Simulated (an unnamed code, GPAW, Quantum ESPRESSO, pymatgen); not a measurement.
**Which functional reproduces the cell of BaGe2?**

A determination of BaGe2 (Zeitschrift fuer Naturforschung, Teil B. Anorganische Chemie, Organische Chemie (33,1978-41,1986) 35 397 1980; from the Crystallography Open Database) has the symmetry I4_1/amd by its coordinates and, in the standard setting, a = 4.7690 Å, c = 14.7370 Å; the temperature isn't stated. Of 1 other database entry left by a screen for date, conditions and known doubts (one for each paper, copies merged, outliers from papers on other subjects dropped), 1 agrees within 0.3 % on the edges; its volume differs by -0.6 %. The calculations give a static lattice, without the thermal and zero-point expansion that the measured cell holds, so a cell somewhat smaller than measured can be the better one. How near does each level of theory come, and at what cost?

Program: the unnamed code. Level of theory: plane-wave DFT, scalar-relativistic, without spin-orbit coupling; levels PBEsol, LDA, r2SCAN, r2SCAN+rVV10 and PBEsol-D3(BJ), program as each step says. Results are calculated unless marked as measured.

This is a report of a sequence of runs, with most program output left out.

**1. The structure**

Symmetry: I4_1/amd, No. 141, tetragonal system. Conventional cell: a = 4.769 Å, b = 4.769 Å, c = 14.737 Å, α = 90.00°, β = 90.00°, γ = 90.00°. Nearest to Ba lie 12 Ge at 3.42 to 3.59 Å. Nearest to Ge lie 3 Ge at 2.45 to 2.68 Å and 6 Ba at 3.42 to 3.59 Å. Farther neighbours are not listed.

**2. PBEsol, the base run**

PBEsol is the base level; it sets the cell against which the other runs are read. The cutoff is 420 eV.

The input, input.yaml:

```yaml
crystal:
  lattice:
    - [-2.3845, 2.3845, 7.3685]
    - [2.3845, -2.3845, 7.3685]
    - [2.3845, 2.3845, -7.3685]
  atoms:
    - { symbol: Ba, position: [0.0, 0.0, 0.0] }
    - { symbol: Ba, position: [0.75, 0.25, 0.5] }
    - { symbol: Ge, position: [0.41678, 0.41678, 0.0] }
    - { symbol: Ge, position: [0.16678, 0.66678, 0.5] }
    - { symbol: Ge, position: [0.33322, 0.83322, 0.5] }
    - { symbol: Ge, position: [0.58322, 0.58322, 0.0] }
kpoints:
  mp_grid: { grid: [10, 10, 10] }
scf:
  occupations: { method: fermi_dirac, width: 0.05 }
hamiltonian:
  xc: pbesol
  pseudopotentials: { kind: paw, paw: { folder: soft_1 }, xc_functional: pbe }
relax:
  f_tol: 0.01
  max_steps: 60
  cell: { stress_tol: 0.02 }
output:
  forces: true
  stress: true
  write_density: true
  write_potential: true
  elf: true
  volumetric_format: npy
```

The run is started by

```bash
$ dft run input.yaml --threads 4 --pin off --max-ram 10240MiB --backend cpu --events-out ev --progress --plain --runs-dir out
```

Elapsed: 54 s, on 4 threads of Arm Neoverse V1, shared host; peak memory 0.94 GiB; 3.6 min of CPU time.

The PAW files were generated with PBE; the program regenerates their frozen core and local potential for this functional.

Step by step:

| step | energy less that of the first step (eV) | largest force component (eV/Å) | pressure (GPa) | volume (Å³) |
| --- | --- | --- | --- | --- |
| 1 | 0.0000 | 0.0760 | -1.22 | 167.58 |
| 2 | -0.0215 | 0.0025 | 0.01 | 162.62 |
| 3 | -0.0216 | 0.0027 | 0.00 | 162.63 |
| 4* | -0.0209 | 0.0027 | 0.00 | 162.63 |

Relaxation steps marked * repeat the geometry before them on a plane-wave basis chosen anew for their cell, so energy and pressure can jump there.

The run keeps the 16 symmetry operations that it works with, so distortions that break them were not tested.

```csv
"conventional cell, symmetrised",before,after,change
a (Å),4.769,4.718,-1.1 %
b (Å),4.769,4.718,-1.1 %
c (Å),14.737,14.611,-0.9 %
volume (Å³/atom),27.93,27.11,-3.0 %
```

Final coordinates:

```xyz
6
Lattice="-2.3591 2.3591 7.3055 2.3591 -2.3591 7.3055 2.3591 2.3591 -7.3055" Properties=species:S:1:pos:R:3 pbc="T T T"
Ba    0.0000    0.0000    0.0000
Ba    0.0000    2.3591    3.6527
Ge    0.0000    0.0000    6.0808
Ge    2.3591    0.0000    2.4281
Ge    2.3591    0.0000    4.8774
Ge    0.0000    0.0000    8.5301
```

Conventional cell: a = 4.7182 Å (-1.06 %), c = 14.6109 Å (-0.86 %); volume 27.105 Å³ an atom.

PBEsol: volume error -3.0 %.

ELF in the ac plane of the conventional cell at fractional y = 0.000, with atoms of Ba and Ge within 0.2 Å of it. It is the smooth field of the valence electrons, not physical close to the nuclei.

Ten even steps from '_' (0.04) to '@' (0.84), each cell a mean:
```
--##@@##::__________++@@@@==
%%%%**::____....____..==##%%
....______________________..
..________..----::..______..
..____::**%%@@@@@@##==____..
______++@@%%::..++@@%%::____
______==@@@@==--**@@##..____
==--::..--**%%%%##++::..--==
++++**++--........::==****++
----++####==....--**%%**==::
----++####++::..--**##**==::
********==::____..--++******
++++++==::..____....--==++++
--::====----======--====--::
----++++++++++++++++++++==--
++++++++++--::--::==++++++++
--::::--====::::--====--::--
____..--++********++==::..__
__..==******++++++****++--..
..--##%%**==::--::++####++::
__::++##**==------**##**--..
--::::--++++++++++++==::::--
%%%%##--....----::....++%%%%
..++@@%%::__________++@@%%::
```
Columns run along a (4.7 Å), rows up along c (14.6 Å), edges of the conventional cell, whose origin can differ from the input's. Atoms in or near the plane, at fractional coordinates: Ba at (0.00, 0.00), Ba at (0.50, 0.75), Ge at (0.00, 0.42), Ge at (0.50, 0.17), Ge at (0.50, 0.33), Ge at (0.00, 0.58).

Valence density in the ac plane of the conventional cell at fractional y = 0.000, with atoms of Ba and Ge within 0.2 Å of it. It is the smooth field of the valence electrons, not physical close to the nuclei.

Ten steps, logarithmic in the rise over the least value, from '_' (0 e/Å³) to '@' (26 e/Å³), each cell a mean:
```
------::____________..::----
::::..________________..::::
____________________________
____________________________
________..::------::..______
______..------::----::______
______..::----------::______
________..::::::::..________
--::..________________....--
@@##::..____________..::==@@
%%++::..______________..--##
::::..________________....::
--::..________________..::--
@@##::..____________....==%%
%%**::....::::--::....::==##
::......::==%%@@##::........
________..--##%%++::..______
________....::::::..________
________..::::--::..________
______..::==%%@@##::..______
______....==##%%**::..______
__________....::....________
----::..______________..::--
::----::____________..------
```
Columns run along a (4.7 Å), rows up along c (14.6 Å), edges of the conventional cell, whose origin can differ from the input's. Atoms in or near the plane, at fractional coordinates: Ba at (0.00, 0.00), Ba at (0.50, 0.75), Ge at (0.00, 0.42), Ge at (0.50, 0.17), Ge at (0.50, 0.33), Ge at (0.00, 0.58).

**3. LDA**

The local density approximation comes next; it usually gives cells that are too small.

Changes to input.yaml since step 2:

```diff
@@ -17,3 +17,3 @@
 hamiltonian:
-  xc: pbesol
+  xc: lda
   pseudopotentials: { kind: paw, paw: { folder: soft_1 }, xc_functional: pbe }
@@ -26,5 +26 @@
   stress: true
-  write_density: true
-  write_potential: true
-  elf: true
-  volumetric_format: npy
```

The job ended after 53 s (4 threads; peak memory 0.89 GiB).

Conventional cell: a = 4.6676 Å (-2.13 %), c = 14.4542 Å (-1.92 %); volume 26.242 Å³ an atom.

LDA: volume error -6.0 %, against -3.0 % for PBEsol; the edges move by 1.07 % at most.

**4. PBEsol, fixed cell**

Holding the measured cell shows how hard the functional pushes on it, and relaxing the atoms shows whether the given positions are at rest.

Changes to input.yaml since step 3:

```diff
@@ -17,3 +17,3 @@
 hamiltonian:
-  xc: lda
+  xc: pbesol
   pseudopotentials: { kind: paw, paw: { folder: soft_1 }, xc_functional: pbe }
@@ -22,3 +22,2 @@
   max_steps: 60
-  cell: { stress_tol: 0.02 }
 output:
```

Elapsed: 28 s, on 4 threads; peak memory 0.89 GiB; 1.8 min of CPU time.

Fixed cell: the pressure is -1.3 GPa, so this level wants a smaller cell; atoms move by 0.006 Å at most.

**5. r2SCAN**

One rung up, r2SCAN tells covalent, metallic and weak bonds apart. The cutoff is 500 eV.

Changes to input.yaml since step 4:

```diff
@@ -17,4 +17,4 @@
 hamiltonian:
-  xc: pbesol
-  pseudopotentials: { kind: paw, paw: { folder: soft_1 }, xc_functional: pbe }
+  xc: r2scan
+  pseudopotentials: { kind: paw, paw: { folder: soft_1 } }
 relax:
@@ -22,2 +22,3 @@
   max_steps: 60
+  cell: { stress_tol: 0.02 }
 output:
```

Elapsed: 96 s, on 4 threads; peak memory 1.3 GiB; 6.3 min of CPU time.

The PAW files were generated with PBE; the program regenerates their frozen core for this functional.

Conventional cell: a = 4.7962 Å (+0.57 %), c = 14.7154 Å (-0.15 %); volume 28.208 Å³ an atom.

r2SCAN: volume error +1.0 %, against -3.0 % for PBEsol; the edges move by 1.65 % at most.

**6. r2SCAN+rVV10**

A dispersion term is added to r2SCAN, to see how much it pulls the cell in. rVV10 is a nonlocal functional of the density, not a sum over atom pairs. The cutoff is 500 eV.

Changes to input.yaml since step 5:

```diff
@@ -19,2 +19,3 @@
   pseudopotentials: { kind: paw, paw: { folder: soft_1 } }
+  dispersion: rvv10
 relax:
```

Wall time 1.8 min (4 threads); peak memory 1.5 GiB.

Conventional cell: a = 4.7629 Å (-0.13 %), c = 14.6553 Å (-0.55 %); volume 27.705 Å³ an atom.

r2SCAN+rVV10: volume error -0.8 %, against +1.0 % for r2SCAN; the edges move by 0.69 % at most.

**7. PBEsol-D3(BJ)**

A dispersion term is added to PBEsol, to see how much it pulls the cell in.

Changes to input.yaml since step 6:

```diff
@@ -17,5 +17,5 @@
 hamiltonian:
-  xc: r2scan
-  pseudopotentials: { kind: paw, paw: { folder: soft_1 } }
-  dispersion: rvv10
+  xc: pbesol
+  pseudopotentials: { kind: paw, paw: { folder: soft_1 }, xc_functional: pbe }
+  dispersion: d3bj
 relax:
```

Elapsed: 58 s, on 4 threads; peak memory 0.91 GiB.

Conventional cell: a = 4.6383 Å (-2.74 %), c = 14.4487 Å (-1.96 %); volume 25.904 Å³ an atom.

PBEsol-D3(BJ): volume error -7.3 %, against -3.0 % for PBEsol; the edges move by 1.69 % at most.

**8. Side by side**

| run | Δa (%) | Δc (%) | c/a | ΔV (%) | largest atom shift from the start (Å) | wall time |
| --- | --- | --- | --- | --- | --- | --- |
| PBEsol | -1.06 | -0.86 | 3.0967 | -3.0 | 0.009 | 54 s |
| LDA | -2.13 | -1.92 | 3.0967 | -6.0 | 0.009 | 53 s |
| r2SCAN | +0.57 | -0.15 | 3.0681 | +1.0 | 0.003 | 96 s |
| r2SCAN+rVV10 | -0.13 | -0.55 | 3.0770 | -0.8 | 0.001 | 1.8 min |
| PBEsol-D3(BJ) | -2.74 | -1.96 | 3.1151 | -7.3 | 0.011 | 58 s |

The measured c/a is 3.0902. Shifts are changes of fractional coordinates times the final cell. The unnamed code times are on 4 threads of Arm Neoverse V1, shared host.

**9. What came out**

* measured volume: 27.931 Å³ an atom
* range over the levels shown, base settings: -7.3 to +1.0 %
* a, r2SCAN+rVV10: 4.7629 Å (measured 4.7690 Å)
* c, r2SCAN+rVV10: 14.6553 Å (measured 14.7370 Å)

Among the levels shown here at base settings, nearest the measured volume is r2SCAN+rVV10 (-0.8 %) and furthest PBEsol-D3(BJ) (-7.3 %). Thermal and zero-point motion add to the measured volume, from a few tenths of a percent in stiff or open networks to a few percent in soft salts, soft metals and crystals of the lightest elements, and a static lattice lacks it, so the fair target lies somewhat below the measured value, by an amount that wasn't calculated. The other entries differ from the reference by up to 0.6 % in volume. The order among levels that lie close together is therefore not settled, and convergence was looked at for the base level at most. PBEsol adds 3.1 points of volume to LDA, and both lie below the measurement. Dispersion changes the volume by -1.8 points in r2SCAN+rVV10 and -4.3 points in PBEsol-D3(BJ). Pairwise terms ignore metallic screening; in a metal they tend to overbind, and a gain from them may be a cancelling of errors. Among the unnamed-code levels shown, wall times run from 53 s (LDA) to 1.8 min (r2SCAN+rVV10); they depend on the number of relaxation steps and on a shared host as well as on the functional. The series held 17 more runs that this account leaves out, of which 6 used unsound settings on purpose and 3 others didn't finish. A further level at base settings is among them, so «nearest», «furthest» and the ranges hold for the levels shown alone.

[Logs are printed without paths, hosts, clocks, repeated set-up lines and the standing remarks that a program may print on its own settings, such as how far it seeks lower states.]

[Hosts, paths, dates, database ids (printed as entryN), source tags and the programs' standing remarks are cut or masked in the printed files.]

[Quantum ESPRESSO's closing line is left out.]

[This study's Quantum ESPRESSO runs used version 7.5.]
